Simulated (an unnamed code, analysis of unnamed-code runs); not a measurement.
# Charge state +2 of Fe_Li in LiCl (Fm-3m), part 2 of 2

Aim: the structure, spin and electronic states of Fe_Li in LiCl (Fm-3m) with charge +2. The model is a cell of 64 host atoms with 1 Li taken out and 1 Fe put in.

unnamed code; plane-wave PAW DFT, LDA; relaxation and single points of a defect supercell at fixed charge in a uniform background.

So far: The structure; Relaxing the atoms, LDA.

**3. Single point**

Level of this step: plane-wave PAW DFT, LDA; single point of a charged defect supercell on the structure relaxed with LDA (unnamed code).

This run also reports how far each state near the gap is spread, and the spin density at the nuclei.

qp2_M5.point/input.yaml reads:

```yaml
crystal:
  checkpoint: "../qp2_M5.relax_smeared.run"
  host: checkpoint
total_charge: 2
basis:
  ecutwfc: 420
  xc_grid: 2
hamiltonian:
  xc: lda
kpoints:
  mp_grid: { grid: [1, 1, 1] }
magnetization:
  spin_polarized: true
  initial_magnetization: 5
  spin_locking: { lock_magnetization: hard }
scf:
  occupations: { method: fermi_dirac, width: 0.01 }
  max_iter: 80
output:
  forces: true
  eigenvalues: true
  charged_corrections:
    epsilon: 3.15
    static_epsilon: 9.36
    defect_position: [0.5, 0.5, 0.5]
  eigenstates: { localisation: true }
  populations: true
  efg: {}
  band_densities: [{ bands: [v1, v1] }, { bands: [c1, c1] }]
  write_density: true
  write_potential: true
  volumetric_format: npy
checkpoint:
  write: "../qp2_M5.point.run"
  compress: false
  write_wavefunctions: false
  write_every: 100000
```

Command:

```console
> dft run input.yaml --threads 4 --pin off --max-ram 7536MiB --backend cpu --events-out ev --progress --plain --runs-dir out
```

Numbers of over 12 decimals in the logs are rounded to 6 here.

What it wrote:

```text
[...]
crystal.checkpoint: the structure is that of <dir>, a `relax` run, at its step 4: its result, under lda at a charge of 2 e; 64 atoms read, 1 with a starting moment; no density is read with it (checkpoint.read); crystal.structure_sha256 for this input is
[...]
Crystal: 64 atoms, lattice volume = 978.845 Å³
Basis set: ecut = 420 eV, 19213 PW (Γ), exchange–correlation on 144×144×144 points (8 copies of the dense FFT grid, shifted against one another)
Bands: 232, of which v1, the nominal top of the filled ones, is band 166 counted from 1 (165 counted from 0)
Symmetry: 1 space group operations
[...]
k-points: 1
[...]
Starting moments: Σ|m| = 5 μB on 1 of 64 sites
[...]
SCF iter   1: F=—  HF=-44210.566719 eV  |F-HF|=—  |Δ(HF+E_count)|=         —  Δρ=5.87e-2 (↑2.95e-2 ↓5.87e-2)  dr2=7.71e1  dr2_m=2.43e0  M=5.000 μB ∫|m|=5.001 μB  β_m=0.30  ethr=3.10e-3  ⟨swp⟩=9.0  Hψ=2438  notcnv=0  defer=66
[...]
spin=Collinear: Resta preconditioning applied to the charge; magnetization (m = ρ↑ − ρ↓) channel mixes plain (no charge-response kernel on spin).
SCF iter   2: F=—  HF=-44207.890908 eV  |F-HF|=—  |Δ(HF+E_count)|=    2.68e0  Δρ=2.04e-2 (↑1.11e-2 ↓2.04e-2)  dr2=6.93e0  dr2_m=6.24e-1  M=5.000 μB ∫|m|=5.026 μB  β_m=0.28  ethr=3.10e-3  ⟨swp⟩=3.5  Hψ=902  notcnv=0  defer=107
[...]
SCF iter  11: F=-44206.165845 eV  HF=-44206.165846 eV  |F-HF|=6.81e-8  |Δ(HF+E_count)|=   1.85e-8  Δρ=2.02e-6 (↑4.56e-7 ↓2.02e-6)  dr2=7.74e-8  dr2_m=6.33e-9  M=5.000 μB ∫|m|=5.028 μB  ethr=3.02e-11  ⟨swp⟩=30.5  Hψ=5263  notcnv=0
SCF 1 converged in 11 iterations: F = -44206.165845 eV  dr2 = 7.74e-8
[...]
SCF converged after 11 iterations
Magnetization: 5.0000 μB (168.0000 up, 163.0000 down)
Absolute magnetization: 5.0282 μB (∫|ρ↑−ρ↓|, with the PAW one-centre terms)
[...]
Per-site moments (μB) at R_I (Å): [(-8.681906840844047e-6, 1.030249), (5.870694522743074e-5, 1.014944), (5.900805926613562e-5, 1.015057), [... 61 left out ...]
Free energy (F): -44206.165845 eV
[...]
Internal energy: -44206.165845 eV  (E = F + TS)
E sigma→0 (E₀):  -44206.165845 eV
Fermi energy:    3.112006 (↑ 5.778526, ↓ 3.033425) eV
[...]
--- Forces (eV/Å), atoms counted from 1 ---
  atom   1  Li    -0.00119587     0.00154118    -0.00008866
  atom   2  Li    -0.00058779    -0.00250697    -0.00054572
  [... 28 atoms left out ...]
  atom  31  Cl     0.00163909     0.00034705     0.00123851
  [... 10 atoms left out ...]
  atom  42  Li    -0.00097228     0.00047601     0.00034850
  [... 1 atom left out ...]
  atom  44  Li     0.00053726    -0.00020290     0.00041963
  [... 1 atom left out ...]
  atom  46  Cl     0.00006204     0.00019531     0.00066776
  [... 6 atoms left out ...]
  atom  53  Cl     0.00156937    -0.00115331     0.00201553
  [... 3 atoms left out ...]
  atom  57  Fe    -0.00054842     0.00052696    -0.00120200
  [... 1 atom left out ...]
  atom  59  Li     0.00176026    -0.00010456     0.00067859
  [... 1 atom left out ...]
  atom  61  Cl    -0.00121034     0.00000446    -0.00094242
  atom  62  Cl     0.00060817    -0.00163052     0.00000764
  atom  63  Cl    -0.00224679    -0.00055145    -0.00040174
  [... 1 atom left out ...]
  max |Σ_I F_I| component: 1.18e-5 eV/Å
--- PAW observables at the nuclei: V_zz in 10²¹ V/m², potentials from the cell's mean, atoms counted from 1 ---
  [... 60 lines on atoms farther from the defect left out ...]
  atom  31  Cl V_zz =    +8.040697   η = 0.0007   by run symmetry: allowed
            electrostatic potential = -1773.298630 V   contact ρ = 23905.148615 e/Å³   contact ρ_s (e/Å³): all electrons +0.505880, valence +0.581641
  [... 20 lines on atoms farther from the defect left out ...]
  atom  42  Li V_zz =    -0.042943   η = 0.4491   by run symmetry: allowed
[...]
atom  44  Li V_zz =    -0.042908   η = 0.4524   by run symmetry: allowed
[...]
atom  46  Cl V_zz =    +8.039332   η = 0.0009   by run symmetry: allowed
[...]
atom  53  Cl V_zz =    +8.042021   η = 0.0004   by run symmetry: allowed
[...]
atom  57  Fe V_zz =    +0.007504   η = 0.8290   by run symmetry: allowed
[...]
atom  59  Li V_zz =    -0.042802   η = 0.4469   by run symmetry: allowed
[...]
atom  61  Cl V_zz =    +8.039848   η = 0.0003   by run symmetry: allowed
[...]
atom  62  Cl V_zz =    +8.037825   η = 0.0002   by run symmetry: allowed
[...]
atom  63  Cl V_zz =    +8.038115   η = 0.0005   by run symmetry: allowed
[...]
--- Charged-cell corrections in eV (Makov–Payne, q = +2.000 e, ε = 3.150 of the electrons, 9.360 with the ions) ---
[...]
E_corr1          = +2.612592  (monopole, q²α_M/2εL)
  F Makov-Payne    = n/a  (the rows are of the electrons' constant alone; dft place-levels tells what screens the charge)
[...]
--- Band table (eV) ---
[...]
--- Löwdin populations: 64 sites ---
  site symbol       q [e]    m [muB]
     0     Li      2.3340    -0.0000
     1     Li      2.3356    -0.0001
  [... 28 atoms left out ...]
    30     Cl      7.4349     0.1778
  [... 10 atoms left out ...]
    41     Li      2.3403     0.0003
  [... 1 atom left out ...]
    43     Li      2.3403     0.0003
  [... 1 atom left out ...]
    45     Cl      7.4348     0.1779
  [... 6 atoms left out ...]
    52     Cl      7.4351     0.1776
  [... 3 atoms left out ...]
    56     Fe     14.7780     3.7417
  [... 1 atom left out ...]
    58     Li      2.3403     0.0003
  [... 1 atom left out ...]
    60     Cl      7.4349     0.1778
    61     Cl      7.4349     0.1778
    62     Cl      7.4350     0.1777
  [... 1 atom left out ...]
  spilling = 0.006459 (of n_electrons = 331.000000)
--- Band densities, each state counted as filled ---
  window                                       electrons  max residual (eV)  cut levels
  bands: [v1, v1]                    1.000000 + 1.000000             4.8e-5           2
  bands: [c1, c1]                    1.000000 + 1.000000             5.2e-5           2
```

Run time: 25 s. Hardware: 4 threads of Arm Neoverse V2, shared host; peak memory 1.6 GiB.

In the SCF lines HF is the Harris–Foulkes energy and dr2 the Hartree energy of the density residual, in eV; the loop may stop once dr2 is under the threshold and the program's other checks hold. Hψ counts applications of the Hamiltonian.

States next to the filling edge at the first k-point, on the run's own zero (eigenstates.tsv). The participation number counts the atoms that a state is spread over, of 64; bands count from 0.

```
spin  band  energy (eV)  occupation  participation  largest share on  share
down   157        2.418        1.00            9.7              Cl14   0.12
down   158        2.419        1.00           10.3               Cl7   0.19
down   159        2.419        1.00           10.2               Cl5   0.16
down   160        2.617        1.00           33.6              Cl39   0.05
down   161        2.617        1.00           34.3               Cl6   0.04
down   162        2.618        1.00           34.2               Cl5   0.04
down   163        3.449        0.00            1.6              Fe57   0.79
down   164        3.449        0.00            1.6              Fe57   0.79
down   165        3.450        0.00            1.6              Fe57   0.79
down   166        4.802        0.00            2.2              Fe57   0.65
down   167        4.803        0.00            2.2              Fe57   0.65
  up   162        2.416        1.00           10.2               Cl5   0.16
  up   163        2.603        1.00           32.7              Cl39   0.05
  up   164        2.603        1.00           33.5               Cl6   0.05
  up   165        2.603        1.00           33.3               Cl5   0.05
  up   166        2.778        1.00            6.1              Fe57   0.31
  up   167        2.779        1.00            6.1              Fe57   0.31
  up   168        8.771        0.00           14.6              Fe57   0.21
  up   169        9.057        0.00           54.5              Li49   0.04
  up   170        9.057        0.00           52.5              Li41   0.04
  up   171        9.057        0.00           54.4              Li25   0.04
  up   172        9.148        0.00           54.8              Cl16   0.02
```

Under LDA at the zone centre alone, the highest filled state is spin up, spread over 6 of 64 atoms, and the lowest empty one, 0.67 eV above it, is spin down, spread over 2 of 64 atoms.

Löwdin populations of the atoms near the centre, and their excess over far atoms of the same element, which can also hold differences between inequivalent host sites (the log counts sites from 0):

```
atom  distance from the centre (Å)  electrons  excess
Fe57                          0.00     14.778       -
Cl61                          2.35      7.435  -0.145
Cl46                          2.35      7.435  -0.145
Cl63                          2.35      7.435  -0.144
Cl62                          2.35      7.435  -0.144
Cl31                          2.35      7.435  -0.145
Cl53                          2.36      7.435  -0.144
Li59                          3.64      2.340   0.005
```

The largest moments in the atoms' spheres: Fe57 3.72, Cl46 0.12, Cl31 0.12, Cl61 0.12, Cl62 0.12, Cl63 0.12 μB.

Isotropic hyperfine couplings from the contact spin densities (Fermi contact term with core polarisation, no dipolar part), the largest:

```
atom  isotope  distance from the centre (Å)  contact spin density (e/Å³)  A (MHz)
Fe57     57Fe                          0.00                        -3.41    -14.6
Cl46     35Cl                          2.35                        0.506      6.6
Cl31     35Cl                          2.35                        0.506      6.6
Cl53     35Cl                          2.36                        0.506      6.6
Cl61     35Cl                          2.35                        0.506      6.6
Cl62     35Cl                          2.35                        0.506      6.6
Cl63     35Cl                          2.35                        0.506      6.6
Li49      7Li                          4.96                       0.0184      0.9
Li25      7Li                          4.96                       0.0184      0.9
Li41      7Li                          4.96                       0.0184      0.9
```

Spin density in the ac plane at fractional y = 0.500, through the centre, with atoms of Li and Cl and Fe within 0.45 Å of it.

Ten even steps from '0' (0.00 × 1e0 e/Å³) to '9' (7.51 × 1e0 e/Å³), each cell a mean:
```
0000000000000000000000000000
0000000000000000000000000000
0000000000000000000000000000
0000000000000000000000000000
0000000000000000000000000000
0000000000000000000000000000
0000000000000000000000000000
0000000000000000000000000000
0000000000000000000000000000
0000000000000000000000000000
0000000000000121000000000000
0000000000001693000000000000
0000000000000462000000000000
0000000000000000000000000000
0000000000000000000000000000
0000000000000000000000000000
0000000000000000000000000000
0000000000000000000000000000
0000000000000000000000000000
0000000000000000000000000000
0000000000000000000000000000
0000000000000000000000000000
0000000000000000000000000000
0000000000000000000000000000
```
Columns run along a (9.9 Å), rows up along c (9.9 Å). Atoms in or near the plane, at fractional coordinates: Li at (0.00, 0.00), Li at (0.24, 0.24), Cl at (0.00, 0.25), Cl at (0.25, 0.00), Li at (0.00, 0.50), Li at (0.24, 0.76), Cl at (0.00, 0.75), Cl at (0.26, 0.50), Li at (0.50, 0.00), Li at (0.76, 0.24), Cl at (0.50, 0.26), Cl at (0.75, 0.00), Fe at (0.50, 0.50), Li at (0.76, 0.76) and more.

Valence density in the ac plane at fractional y = 0.500, through the centre, with atoms of Li and Cl and Fe within 0.45 Å of it. It is the smooth field of the valence electrons, not physical close to the nuclei.

Ten steps, logarithmic in the rise over the least value, from '0' (0 e/Å³) to '9' (27 e/Å³), each cell a mean:
```
5300134343101453002333421014
0000123332000000001233310000
0000001110000000000111100000
2110000000001111000000000012
4321014410012333200034300133
2431036630023334310057500233
3431014410023324310035300233
3320000000013343210000000123
1100000000001222100000000011
0000012221001221001122100000
3100123443113675212344310002
7400133133225997423422420015
5300134343225897312433320014
0000023332112443111333210000
1000001110001121000111100000
2210000000012332100000000012
4321002200023434210012100134
1431026620023314310046500233
3431026620013433210046500234
3310002200001232100012100123
1100000000000010000000000001
0000012221000000000122210000
3100134432100231001344320002
7400233133101574012432431015
```
Columns run along a (9.9 Å), rows up along c (9.9 Å). Atoms in or near the plane, at fractional coordinates: Li at (0.00, 0.00), Li at (0.24, 0.24), Cl at (0.00, 0.25), Cl at (0.25, 0.00), Li at (0.00, 0.50), Li at (0.24, 0.76), Cl at (0.00, 0.75), Cl at (0.26, 0.50), Li at (0.50, 0.00), Li at (0.76, 0.24), Cl at (0.50, 0.26), Cl at (0.75, 0.00), Fe at (0.50, 0.50), Li at (0.76, 0.76) and more.

Electrostatic potential energy in the ac plane at fractional y = 0.500, through the centre, with atoms of Li and Cl and Fe within 0.45 Å of it. With pseudopotentials it is smooth inside the atoms' cores, unlike the true potential.

Ten even steps from '0' (-51 eV) to '9' (8 eV), each cell a mean:
```
4689951016997546898410279985
8899986569999888999855799998
9999999999999999999999999999
8999998899999989999998999998
3589975579997546899865689973
0169963369984002699853489840
0269975579984001699865689841
4689998899997335899998899985
9999999999999888999999999999
9999998889998778999988999999
6799974237985213798522599987
3589951004872000587100289974
4689962015873001587200389975
8899986568997445899755799998
9999999999999888999999999999
7899999999998667999999999998
2489987789985113799987799962
0169964469983001699853589840
0279964469995213799853589851
5799987789998768999987799986
9999999999999999999999999999
9999998889999999999988899999
6799973248998767999632489987
3589840016997435898300179974
```
Columns run along a (9.9 Å; values clipped at the 3rd and 97th percentile), rows up along c (9.9 Å). Atoms in or near the plane, at fractional coordinates: Li at (0.00, 0.00), Li at (0.24, 0.24), Cl at (0.00, 0.25), Cl at (0.25, 0.00), Li at (0.00, 0.50), Li at (0.24, 0.76), Cl at (0.00, 0.75), Cl at (0.26, 0.50), Li at (0.50, 0.00), Li at (0.76, 0.24), Cl at (0.50, 0.26), Cl at (0.75, 0.00), Fe at (0.50, 0.50), Li at (0.76, 0.76) and more.

From the caveats of place-levels on the LDA run of this state at the zone centre alone, each cut to its opening words:

- charge +2 (5 μB): it parts from the run that its charge is read beside by 2 carriers, of which the mean alone is read, by its potential at epsilon 3.15, taken for that of held [...]
- charge +2 (5 μB): its only k-point is the zone centre, where a defect's energies can be off by tenths of an eV or more
- charge +2 (5 μB): flagged: stability check not made

**4. Outcome**

| Property | Result |
| --- | --- |
| charge | +2 |
| total moment | 5.00 μB, locked in the input |
| energy gained in the first finished relaxation of this state as set up | 1.30 eV, from the randomly displaced start |
| largest displacement from the ideal sites | 0.14 Å |
| neighbours of Fe57 | Cl 2.35, Cl 2.35, Cl 2.35, Cl 2.35, Cl 2.35, Cl 2.35 Å |
| move of Fe57 off its site | 0.00 Å |
| highest filled state at the first k-point | spin up, spread over 6 of 64 atoms |
| lowest empty state at the first k-point | 0.67 eV above it, spin down, spread over 2 of 64 atoms |
| largest moment in an atom's sphere | 3.72 μB on Fe57 |
| largest contact hyperfine coupling | -14.6 MHz (57Fe, Fe57) |

At charge +2 the cell relaxes by 1.30 eV from its start (a figure that depends in part on that start) in its first finished relaxation; after the last one (LDA) atoms stand up to 0.14 Å from the ideal sites; at the first k-point the highest filled state is spread over 6 of 64 atoms and the lowest empty one lies 0.67 eV above it. place-levels (LDA) holds charge +2 at 5 μB (lowest) and 3 μB (0.26 eV over the lowest). The energy fell by 1.303 eV from the randomly displaced start; against the sites as typed, Li28 ends farthest off, by 0.14 Å, once the mean shift is taken out. Against a neutral run at the same places, place-levels reads the difference in charge as narrow (1.14 Å where it is widest against the cell, wide from 1.72 Å); the carrier so read can be that of either run. What this leaves open: sampling at the zone centre alone can move energies of charged and open-shell states by tenths of an eV or more in cells of this size; LDA makes the gap too small and tends to spread out bound carriers.

[Logs are printed without paths, hosts, clocks, repeated set-up lines and the standing remarks that a program may print on its own settings, such as how far it seeks lower states.]

[Hosts, paths, dates, database ids (printed as entryN), source tags and the programs' standing remarks are cut or masked in the printed files.]

[A defect's name tells the site on which it was built; relaxed atoms can leave that site.]

[For some hosts the program warned that the k-mesh of the response run may be too coarse for force constants and the static dielectric constant; such warnings are not shown here.]
